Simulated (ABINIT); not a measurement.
## A GW run on MgH2 (P4_2/mnm) in ABINIT, with inputs changed

Aim: change inputs of a GW run on MgH2 (P4_2/mnm) and see what moves.

Main program and level: ABINIT 10.8.3; PBE and many-body steps on it, plane waves.

### Step 1. The starting structure

The structure is tetragonal, space group P4_2/mnm (No. 136). The conventional cell has a = 4.517 Å, b = 4.517 Å, c = 3.020 Å, α = 90.00°, β = 90.00°, γ = 90.00°. Mg has 6 H at 1.95 Å nearest. Nearest to H lie 3 Mg at 1.95 Å. Farther neighbours are not listed.

As a file:

```cif
data_structure
_symmetry_space_group_name_H-M 'P4_2/mnm'
_symmetry_Int_Tables_number 136
_cell_length_a 4.5168
_cell_length_b 4.5168
_cell_length_c 3.0205
_cell_angle_alpha 90.000
_cell_angle_beta 90.000
_cell_angle_gamma 90.000
_cell_volume 61.62
loop_
_atom_site_label
_atom_site_type_symbol
_atom_site_symmetry_multiplicity
_atom_site_Wyckoff_symbol
_atom_site_fract_x
_atom_site_fract_y
_atom_site_fract_z
_atom_site_occupancy
Mg1 Mg 2 a 0.00000 0.00000 0.00000 1
H1 H 4 f 0.30600 0.30600 0.00000 1
```

The cell and positions come from the Crystallography Open Database and are kept as given unless a step says otherwise.

### Step 2. Screening, 4×4×4 mesh, 93 bands, screening to 136.1 eV

This step: ABINIT 10.8.3; RPA screening on PBE, plane waves, norm-conserving pseudopotentials.

The RPA dielectric matrix is built and inverted for each q.

run.abi

```
acell 3*1.0 Angstrom
rprim 
  4.516800000000 0.000000000000 0.000000000000
  0.000000000000 4.516800000000 0.000000000000
  0.000000000000 0.000000000000 3.020500000000
ntypat 2
znucl 12 1
natom 6
typat 1 1 2 2 2 2
xred 
  0.000000000000 0.000000000000 0.000000000000
  0.500000000000 0.500000000000 0.500000000000
  0.306000000000 0.306000000000 0.000000000000
  0.194000000000 0.806000000000 0.500000000000
  0.694000000000 0.694000000000 0.000000000000
  0.806000000000 0.194000000000 0.500000000000
pp_dirpath "pseudos"
pseudos "Mg.upf, H.upf"
ecut 38
ngkpt 4 4 4
nshiftk 1
shiftk 0 0 0
kptopt 1
chksymbreak 0
istwfk *1
occopt 1
irdwfk 1
optdriver 3
nband 93
ecuteps 5
inclvkb 2
awtr 1
symchi 1
indata_prefix "in"
outdata_prefix "out"
tmpdata_prefix "tmp"
```

Launch:

```console
$ OMP_NUM_THREADS=1 mpirun -n 4 abinit run.abi > log
```

Output:

```text
.Version 10.8.3 of ABINIT. v10.8.2 released Aug 2026.

 Symmetries : space group P4_2/m n m (#136); Bravais tP (primitive tetrag.)
[... echo of the input left out ...]
== DATASET  1 ==================================================================
-   mpi_nproc: 4, omp_nthreads: 1 (-1 if OMP is not activated)

--- !DatasetInfo
iteration_state: {dtset: 1, }
dimensions: {natom: 6, nkpt: 18, mband: 93, nsppol: 1, nspinor: 1, nspden: 1, mpw: 4696, }
cutoff_energies: {ecut:  38.0, pawecutdg:  -1.0, }
electrons: {nelect:   2.40000000E+01, charge:   0.00000000E+00, occopt:   1.00000000E+00, tsmear:   1.00000000E-02, }

 SCREENING: Calculation of the susceptibility and dielectric matrices

 Based on a program developped by R.W. Godby, V. Olevano, G. Onida, and L. Reining.
 Incorporated in ABINIT by V. Olevano, G.-M. Rignanese, and M. Torrent.
.Using double precision arithmetic ; gwpc =  8

[... cell and pseudopotentials left out ...]
--------------------------------------------------------------------------------

 ==== K-mesh for the wavefunctions ====
 Number of points in the irreducible wedge :    18
[... list of points left out ...]
 Together with 16 symmetry operations and time-reversal symmetry
 yields    64 points in the full Brillouin Zone.

 ==== Q-mesh for the screening function ====
 Number of points in the irreducible wedge :    18
[... list of points left out ...]
 Together with 16 symmetry operations and time-reversal symmetry
 yields    64 points in the full Brillouin Zone.

 setmesh: FFT mesh size selected  =    36x   36x   24
          total number of points  =        31104

 vcoul_init : cutoff-mode = AUXILIARY_FUNCTION
 q-points for optical limit:   1
     1)      0.000010    0.000020    0.000030

- screening: taking advantage of time-reversal symmetry
- Maximum band index for partially occupied states nbvw = 12
- Remaining bands to be divided among processors   nbcw = 81
- Number of bands treated by each node ~20

 Number of electrons calculated from density =   24.0000; Expected =   24.0000
 average of density, n =  0.057713
 r_s =    1.6053
 omega_plasma =   23.1736 [eV]

 calculating chi0 at frequencies [eV] :
  1    0.000000E+00    0.000000E+00
  2    0.000000E+00    2.317355E+01

--------------------------------------------------------------------------------
  q-point number  1        q = ( 0.000000, 0.000000, 0.000000) [r.l.u.]
--------------------------------------------------------------------------------
[... chi0 elements left out ...]
 For q-point:  0.000010 0.000020 0.000030
  dielectric constant =   3.6527
  dielectric constant without local fields =   4.0541

  Average fulfillment of the sum rule on Im[epsilon] for q-point    1 :     51.05  [%]
[... wings left out ...]
  q-point number  2        q = ( 0.250000, 0.000000, 0.000000) [r.l.u.]
--------------------------------------------------------------------------------
[... chi0 elements left out ...]
  Average fulfillment of the sum rule on Im[epsilon] for q-point    2 :     58.40  [%]

 [... 16 further q-points ...]
```

Elapsed: 91 s, on 4 MPI ranks of Arm Neoverse V1, shared host; peak memory 1.6 GiB.

This step gave:

```
ε∞ with local fields, on this mesh, along the program's q direction : 3.653
the same without local fields                                       : 4.054
plasma frequency                                                    : 23.17 eV
plane waves in the screening matrix                                 : 217
```

Local fields lower ε∞ by 10 %. On a Γ-centred mesh this coarse the value itself is usually too large, while a short band sum pulls it down.

### Step 3. Base

The self-energy is evaluated for the states that the input lists, and the levels follow from it, in one-shot runs by the linearised quasiparticle equation.

This step: G0W0 on PBE, plane waves, norm-conserving pseudopotentials.

Edit run.abi of step 2 so:

```diff
@@ -27,8 +27,21 @@
 irdwfk 1
-optdriver 3
+optdriver 4
 nband 93
+gwcalctyp 0
+ecutsigx 38
+symsigma 1
+nkptgw 4
+kptgw 
+  0.2500000000 0.0000000000 0.0000000000
+  0.5000000000 0.5000000000 0.5000000000
+  0.2500000000 0.2500000000 0.5000000000
+  0.0000000000 0.0000000000 0.0000000000
+bdgw 
+  11 14
+  11 14
+  11 14
+  10 14
 ecuteps 5
-inclvkb 2
-awtr 1
-symchi 1
+irdscr 1
+ppmodel 1
 indata_prefix "in"
```

Output:

```text
.Version 10.8.3 of ABINIT. v10.8.2 released Aug 2026.

 Symmetries : space group P4_2/m n m (#136); Bravais tP (primitive tetrag.)
[... echo of the input left out ...]
== DATASET  1 ==================================================================
-   mpi_nproc: 4, omp_nthreads: 1 (-1 if OMP is not activated)

--- !DatasetInfo
iteration_state: {dtset: 1, }
dimensions: {natom: 6, nkpt: 18, mband: 93, nsppol: 1, nspinor: 1, nspden: 1, mpw: 4696, }
cutoff_energies: {ecut:  38.0, pawecutdg:  -1.0, }
electrons: {nelect:   2.40000000E+01, charge:   0.00000000E+00, occopt:   1.00000000E+00, tsmear:   1.00000000E-02, }

 SIGMA: Calculation of the GW corrections

 Based on a program developped by R.W. Godby, V. Olevano, G. Onida, and L. Reining.
 Incorporated in ABINIT by V. Olevano, G.-M. Rignanese, and M. Torrent.
.Using double precision arithmetic ; gwpc =  8

[... cell and pseudopotentials left out ...]
--------------------------------------------------------------------------------

 ==== K-mesh for the wavefunctions ====
 Number of points in the irreducible wedge :    18
[... list of points left out ...]
 Together with 16 symmetry operations and time-reversal symmetry
 yields    64 points in the full Brillouin Zone.

 ==== Q-mesh for screening function ====
 Number of points in the irreducible wedge :    18
[... list of points left out ...]
 Together with 16 symmetry operations and time-reversal symmetry
 yields    64 points in the full Brillouin Zone.

 vcoul_init : cutoff-mode = AUXILIARY_FUNCTION
 q-points for optical limit:   1
     1)      0.000010    0.000020    0.000030
 setmesh: FFT mesh size selected  =    48x   48x   32
          total number of points  =        73728

 Number of electrons calculated from density =   24.0000; Expected =   24.0000
 average of density, n =  0.057713
 r_s =    1.6053
 omega_plasma =   23.1736 [eV]

 === KS Band Gaps ===
  >>>> For spin  1
   Minimum direct gap =   4.6658 [eV], located at k-point      :   0.2500  0.2500  0.5000
   Fundamental gap    =   3.8953 [eV], Top of valence bands at :   0.2500  0.0000  0.0000
                                       Bottom of conduction at :   0.5000  0.5000  0.5000
 SIGMA fundamental parameters:
 PLASMON POLE MODEL  1
 number of plane-waves for SigmaX                 4651
 number of plane-waves for SigmaC and W            217
 number of plane-waves for wavefunctions          4651
 number of bands                                    93
 number of independent spin polarizations            1
 number of spinorial components                      1
 number of k-points in IBZ                          18
 number of q-points in IBZ                          18
 number of symmetry operations                      16
 number of k-points in BZ                           64
 number of q-points in BZ                           64
 number of frequencies for dSigma/dE                 9
 frequency step for dSigma/dE [eV]                0.25
 number of omega for Sigma on real axis              0
 max omega for Sigma on real axis  [eV]           0.00
 zcut for avoiding poles [eV]                     0.10

 EPSILON^-1 parameters (SCR file):
 dimension of the eps^-1 matrix on file            217
 dimension of the eps^-1 matrix used               217
 number of plane-waves for wavefunctions          4651
 number of bands                                    93
 number of q-points in IBZ                          18
 number of frequencies                               2
 number of real frequencies                          1
 number of imag frequencies                          1

 matrix elements of self-energy operator (all in [eV])

 Perturbative Calculation

--- !SelfEnergy_ee
iteration_state: {dtset: 1, }
kpoint     : [   0.250,    0.000,    0.000, ]
spin       : 1
KS_gap     :    4.798
QP_gap     :    6.706
Delta_QP_KS:    1.908
data: !SigmaeeData |
     Band     E0 <VxcDFT>   SigX SigC(E0)      Z dSigC/dE  Sig(E)    E-E0       E
       11  -0.710 -11.185 -15.060   2.174   0.775  -0.290 -12.504  -1.319  -2.028
       12   0.402 -11.630 -15.054   1.882   0.782  -0.279 -12.836  -1.206  -0.804
       13   5.200  -8.565  -4.388  -3.322   0.822  -0.216  -7.862   0.703   5.902
       14   6.926  -8.266  -3.848  -3.575   0.816  -0.226  -7.579   0.687   7.613

--- !SelfEnergy_ee
iteration_state: {dtset: 1, }
kpoint     : [   0.500,    0.500,    0.500, ]
spin       : 1
KS_gap     :    4.769
QP_gap     :    6.875
Delta_QP_KS:    2.105
data: !SigmaeeData |
     Band     E0 <VxcDFT>   SigX SigC(E0)      Z dSigC/dE  Sig(E)    E-E0       E
       11  -0.472 -11.049 -14.865   2.110   0.777  -0.287 -12.375  -1.326  -1.798
       12  -0.472 -11.049 -14.865   2.110   0.777  -0.287 -12.375  -1.326  -1.798
[...]
--- !SelfEnergy_ee
iteration_state: {dtset: 1, }
kpoint     : [   0.250,    0.250,    0.500, ]
spin       : 1
KS_gap     :    4.666
QP_gap     :    6.706
Delta_QP_KS:    2.040
data: !SigmaeeData |
     Band     E0 <VxcDFT>   SigX SigC(E0)      Z dSigC/dE  Sig(E)    E-E0       E
[...]
--- !SelfEnergy_ee
iteration_state: {dtset: 1, }
kpoint     : [   0.000,    0.000,    0.000, ]
spin       : 1
KS_gap     :    5.246
QP_gap     :    6.867
Delta_QP_KS:    1.621
data: !SigmaeeData |
     Band     E0 <VxcDFT>   SigX SigC(E0)      Z dSigC/dE  Sig(E)    E-E0       E
[...]
12  -0.039 -11.484 -14.821   1.859   0.781  -0.281 -12.638  -1.154  -1.193
       13   5.207  -6.816  -2.910  -3.343   0.829  -0.206  -6.350   0.467   5.674
       14   5.547  -9.978  -5.729  -3.259   0.814  -0.228  -9.172   0.805   6.353

== END DATASET(S) ==============================================================
================================================================================

 -outvars: echo values of variables after computation  --------
           etotal      0.0000000000E+00
            nband          93
             nkpt          18
          spgroup         136
 [... the other variables as echoed above ...]

 Calculation completed.
```

It took 28 s on 4 MPI ranks; peak memory 1.4 GiB; 1.9 min of CPU time.

Numbers from this step:

* G0W0 gap on the mesh: 5.881 eV
* starting gap on the mesh: 3.895 eV
* k of the valence top: 0.25, 0, 0
* k of the conduction bottom: 0.5, 0.5, 0.5
* Z at the valence top: 0.782
* Z at the conduction bottom: 0.821
* least direct G0W0 gap on the computed points: 6.706 eV

The gap on the mesh goes from 3.90 eV to 5.88 eV, a correction of +1.99 eV.

### Step 4. Exchange cutoff

Edit run.abi of step 3 so:

```diff
@@ -30,3 +30,3 @@
 gwcalctyp 0
-ecutsigx 38
+ecutsigx 76
 symsigma 1
```

Output:

```text
.Version 10.8.3 of ABINIT. v10.8.2 released Aug 2026.

 Symmetries : space group P4_2/m n m (#136); Bravais tP (primitive tetrag.)
[... echo of the input left out ...]
== DATASET  1 ==================================================================
-   mpi_nproc: 4, omp_nthreads: 1 (-1 if OMP is not activated)

--- !DatasetInfo
iteration_state: {dtset: 1, }
dimensions: {natom: 6, nkpt: 18, mband: 93, nsppol: 1, nspinor: 1, nspden: 1, mpw: 4696, }
cutoff_energies: {ecut:  38.0, pawecutdg:  -1.0, }
electrons: {nelect:   2.40000000E+01, charge:   0.00000000E+00, occopt:   1.00000000E+00, tsmear:   1.00000000E-02, }

 SIGMA: Calculation of the GW corrections

 Based on a program developped by R.W. Godby, V. Olevano, G. Onida, and L. Reining.
 Incorporated in ABINIT by V. Olevano, G.-M. Rignanese, and M. Torrent.
.Using double precision arithmetic ; gwpc =  8

[... cell and pseudopotentials left out ...]
--------------------------------------------------------------------------------

 ==== K-mesh for the wavefunctions ====
 Number of points in the irreducible wedge :    18
[... list of points left out ...]
 Together with 16 symmetry operations and time-reversal symmetry
 yields    64 points in the full Brillouin Zone.

 ==== Q-mesh for screening function ====
 Number of points in the irreducible wedge :    18
[... list of points left out ...]
 Together with 16 symmetry operations and time-reversal symmetry
 yields    64 points in the full Brillouin Zone.

 vcoul_init : cutoff-mode = AUXILIARY_FUNCTION
 q-points for optical limit:   1
     1)      0.000010    0.000020    0.000030
 setmesh: FFT mesh size selected  =    60x   60x   40
          total number of points  =       144000

 Number of electrons calculated from density =   24.0000; Expected =   24.0000
[...]
matrix elements of self-energy operator (all in [eV])

 Perturbative Calculation

--- !SelfEnergy_ee
iteration_state: {dtset: 1, }
kpoint     : [   0.250,    0.000,    0.000, ]
spin       : 1
KS_gap     :    4.798
QP_gap     :    6.706
Delta_QP_KS:    1.908
data: !SigmaeeData |
     Band     E0 <VxcDFT>   SigX SigC(E0)      Z dSigC/dE  Sig(E)    E-E0       E
       11  -0.710 -11.185 -15.063   2.174   0.775  -0.290 -12.506  -1.321  -2.030
       12   0.402 -11.630 -15.055   1.882   0.782  -0.279 -12.837  -1.206  -0.805
       13   5.200  -8.565  -4.390  -3.322   0.822  -0.216  -7.864   0.701   5.901
[...]
--- !SelfEnergy_ee
iteration_state: {dtset: 1, }
kpoint     : [   0.500,    0.500,    0.500, ]
spin       : 1
KS_gap     :    4.769
QP_gap     :    6.874
Delta_QP_KS:    2.105
data: !SigmaeeData |
     Band     E0 <VxcDFT>   SigX SigC(E0)      Z dSigC/dE  Sig(E)    E-E0       E
[...]
--- !SelfEnergy_ee
iteration_state: {dtset: 1, }
kpoint     : [   0.250,    0.250,    0.500, ]
spin       : 1
KS_gap     :    4.666
QP_gap     :    6.705
Delta_QP_KS:    2.040
data: !SigmaeeData |
     Band     E0 <VxcDFT>   SigX SigC(E0)      Z dSigC/dE  Sig(E)    E-E0       E
[...]
--- !SelfEnergy_ee
iteration_state: {dtset: 1, }
kpoint     : [   0.000,    0.000,    0.000, ]
spin       : 1
KS_gap     :    5.246
QP_gap     :    6.867
Delta_QP_KS:    1.621
data: !SigmaeeData |
     Band     E0 <VxcDFT>   SigX SigC(E0)      Z dSigC/dE  Sig(E)    E-E0       E
[...]
13   5.207  -6.816  -2.910  -3.343   0.829  -0.206  -6.350   0.467   5.674
       14   5.547  -9.978  -5.730  -3.259   0.814  -0.228  -9.173   0.805   6.352

== END DATASET(S) ==============================================================
================================================================================

 -outvars: echo values of variables after computation  --------
           etotal      0.0000000000E+00
            nband          93
             nkpt          18
          spgroup         136
 [... the other variables as echoed above ...]

 Calculation completed.
```

Wall time 30 s (4 MPI ranks); peak memory 1.5 GiB.

Numbers from this step:

```yaml
g0w0_gap_on_the_mesh: 5.88 eV
starting_gap_on_the_mesh: 3.895 eV
k_of_the_valence_top: 0.25, 0, 0
k_of_the_conduction_bottom: 0.5, 0.5, 0.5
z_at_the_valence_top: 0.782
z_at_the_conduction_bottom: 0.821
least_direct_g0w0_gap_on_the_computed_points: 6.706 eV
```

### Step 5. Fewer bands in the self-energy

Edit run.abi of step 4 so:

```diff
@@ -28,5 +28,5 @@
 optdriver 4
-nband 93
+nband 22
 gwcalctyp 0
-ecutsigx 76
+ecutsigx 38
 symsigma 1
```

Output:

```text
.Version 10.8.3 of ABINIT. v10.8.2 released Aug 2026.

 Symmetries : space group P4_2/m n m (#136); Bravais tP (primitive tetrag.)
[... echo of the input left out ...]
== DATASET  1 ==================================================================
-   mpi_nproc: 4, omp_nthreads: 1 (-1 if OMP is not activated)

--- !DatasetInfo
iteration_state: {dtset: 1, }
dimensions: {natom: 6, nkpt: 18, mband: 22, nsppol: 1, nspinor: 1, nspden: 1, mpw: 4696, }
cutoff_energies: {ecut:  38.0, pawecutdg:  -1.0, }
electrons: {nelect:   2.40000000E+01, charge:   0.00000000E+00, occopt:   1.00000000E+00, tsmear:   1.00000000E-02, }

 SIGMA: Calculation of the GW corrections

 Based on a program developped by R.W. Godby, V. Olevano, G. Onida, and L. Reining.
 Incorporated in ABINIT by V. Olevano, G.-M. Rignanese, and M. Torrent.
.Using double precision arithmetic ; gwpc =  8

[... cell and pseudopotentials left out ...]
--------------------------------------------------------------------------------

 ==== K-mesh for the wavefunctions ====
 Number of points in the irreducible wedge :    18
[... list of points left out ...]
 Together with 16 symmetry operations and time-reversal symmetry
 yields    64 points in the full Brillouin Zone.

 ==== Q-mesh for screening function ====
 Number of points in the irreducible wedge :    18
[... list of points left out ...]
 Together with 16 symmetry operations and time-reversal symmetry
 yields    64 points in the full Brillouin Zone.

 vcoul_init : cutoff-mode = AUXILIARY_FUNCTION
 q-points for optical limit:   1
     1)      0.000010    0.000020    0.000030
 setmesh: FFT mesh size selected  =    48x   48x   32
          total number of points  =        73728

 Number of electrons calculated from density =   24.0000; Expected =   24.0000
[...]
matrix elements of self-energy operator (all in [eV])

 Perturbative Calculation

--- !SelfEnergy_ee
iteration_state: {dtset: 1, }
kpoint     : [   0.250,    0.000,    0.000, ]
spin       : 1
KS_gap     :    4.798
QP_gap     :    6.697
Delta_QP_KS:    1.899
data: !SigmaeeData |
     Band     E0 <VxcDFT>   SigX SigC(E0)      Z dSigC/dE  Sig(E)    E-E0       E
       11  -0.710 -11.185 -15.060   3.012   0.785  -0.274 -11.863  -0.677  -1.387
       12   0.402 -11.630 -15.054   2.853   0.794  -0.260 -12.084  -0.453  -0.052
       13   5.200  -8.565  -4.388  -2.450   0.837  -0.195  -7.120   1.445   6.645
[...]
--- !SelfEnergy_ee
iteration_state: {dtset: 1, }
kpoint     : [   0.500,    0.500,    0.500, ]
spin       : 1
KS_gap     :    4.769
QP_gap     :    6.896
Delta_QP_KS:    2.127
data: !SigmaeeData |
     Band     E0 <VxcDFT>   SigX SigC(E0)      Z dSigC/dE  Sig(E)    E-E0       E
[...]
--- !SelfEnergy_ee
iteration_state: {dtset: 1, }
kpoint     : [   0.250,    0.250,    0.500, ]
spin       : 1
KS_gap     :    4.666
QP_gap     :    6.701
Delta_QP_KS:    2.035
data: !SigmaeeData |
     Band     E0 <VxcDFT>   SigX SigC(E0)      Z dSigC/dE  Sig(E)    E-E0       E
[...]
--- !SelfEnergy_ee
iteration_state: {dtset: 1, }
kpoint     : [   0.000,    0.000,    0.000, ]
spin       : 1
KS_gap     :    5.246
QP_gap     :    6.776
Delta_QP_KS:    1.530
data: !SigmaeeData |
     Band     E0 <VxcDFT>   SigX SigC(E0)      Z dSigC/dE  Sig(E)    E-E0       E
[...]
13   5.207  -6.816  -2.910  -2.601   0.842  -0.188  -5.717   1.099   6.306
       14   5.547  -9.978  -5.729  -2.218   0.831  -0.204  -8.291   1.687   7.234

== END DATASET(S) ==============================================================
================================================================================

 -outvars: echo values of variables after computation  --------
           etotal      0.0000000000E+00
            nband          22
             nkpt          18
          spgroup         136
 [... the other variables as echoed above ...]

 Calculation completed.
```

Elapsed: 9.3 s, on 4 MPI ranks; peak memory 0.92 GiB.

This step gave:

```yaml
g0w0_gap_on_the_mesh: 5.819 eV
starting_gap_on_the_mesh: 3.895 eV
k_of_the_valence_top: 0.25, 0, 0
k_of_the_conduction_bottom: 0.5, 0.5, 0.5
z_at_the_valence_top: 0.794
z_at_the_conduction_bottom: 0.834
least_direct_g0w0_gap_on_the_computed_points: 6.697 eV
```

[end of part 1 of 2]

[Paths, hosts, dates, memory and timing lines, banners, echoed tables and standing remarks are left out of the program output.]

[Logs are printed without paths, hosts, clocks, repeated set-up lines and the standing remarks that a program may print on its own settings, such as how far it seeks lower states.]

[Runs of the session that timed out or met a known fault of the program may be left out.]

[Hosts, paths, dates, database ids (printed as entryN), source tags and the programs' standing remarks are cut or masked in the printed files.]

[G0W0 gaps are taken among the corrected bands and points alone; a level outside them can change the order at an edge.]

[Where the unnamed code stands beside ABINIT at settings called matched, ABINIT's density can come from a denser mesh and the files from another edition; pairs whose starting gaps differed by over 0.03 eV were left out, so agreement reads better than it is.]
